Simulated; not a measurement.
System: GdCoC2, space group Amm2.

```cif
data_structure
_symmetry_space_group_name_H-M 'P 1'
_symmetry_Int_Tables_number 1
_cell_length_a 7.2860
_cell_length_b 3.7467
_cell_length_c 5.2258
_cell_angle_alpha 78.255
_cell_angle_beta 45.804
_cell_angle_gamma 90.000
_cell_volume 98.07
loop_
_atom_site_label
_atom_site_type_symbol
_atom_site_fract_x
_atom_site_fract_y
_atom_site_fract_z
_atom_site_occupancy
Gd1 Gd 0.99806 0.00388 0.00388 1
Gd2 Gd 0.49806 0.00388 0.00388 1
Co3 Co 0.05586 0.38828 0.38828 1
Co4 Co 0.55586 0.38828 0.38828 1
C5 C 0.97843 0.84969 0.54313 1
C6 C 0.47843 0.84969 0.54313 1
C7 C 0.82516 0.54313 0.84969 1
C8 C 0.32516 0.54313 0.84969 1
```

Computed with an electronic-structure code: LDA with U = 3.6 eV on Gd f; plane-wave spin-polarised DFT, collinear, default PAW files, self-consistent single point. Settings: cutoff 420 eV, 6×12×12 k-mesh, Fermi-Dirac occupations, smearing width 0.1 eV, search for lower states off, initial order antiferro q=(1/2,0,1/2) +-+-, supercell matrix ([2, 0, 0], [0, 1, 0], [1, 0, 1]), start orbitals atoms, starting moments 7 -7 2 -2 0 0 0 0 μB. Functional: LDA with U = 3.6 eV on Gd f. The cell is a computed entry of a database, at its computed volume; whether it is the phase that this substance takes at low temperature was not checked, so the results belong to this structure alone. The program's own search for lower states was off in the run that this rests on. The 4f shell is half filled, so it carries no orbital moment to first order.

**Question.** What does the calculation give for the site moment?

By Hund's rule a half-filled 4f shell holds seven parallel spins, so Gd carries about 7 μB. Opposed moments of equal size cancel, so the cell has no net moment. Symmetry leaves 4 kinds of site among the 8 atoms, and equivalent atoms carry values of equal size. Of the site moment by atom, the largest in size is 6.94 μB, on Gd1.

Site moment by atom:

| atom | site moment (μB) |
| --- | --- |
| Gd1 | 6.94 |
| Gd2 | -6.94 |
| Co3 | 0.00 |
| Co4 | 0.00 |
| C5 | 0.00 |
| C6 | 0.00 |
| C7 | 0.00 |
| C8 | 0.00 |

Measured cost: 4.3 min on 2 threads of Arm Neoverse V2, shared host (SCF, LDA+U, spin-polarised, GdCoC2, 8 atoms, k-mesh 6×12×12, cutoff 420 eV).

[Logs and program files are shortened in this print: banners, set-up blocks, solver, clock and traceback lines can be left out without a mark of their own.]

[Logs are printed without paths, hosts, clocks, repeated set-up lines and the standing remarks that a program may print on its own settings, such as how far it seeks lower states.]

[Hosts, paths, dates, database ids (printed as entryN), source tags and the programs' standing remarks are cut or masked in the printed files.]

[Where a cell is said to come from a database of computed structures, the database is the Materials Project.]
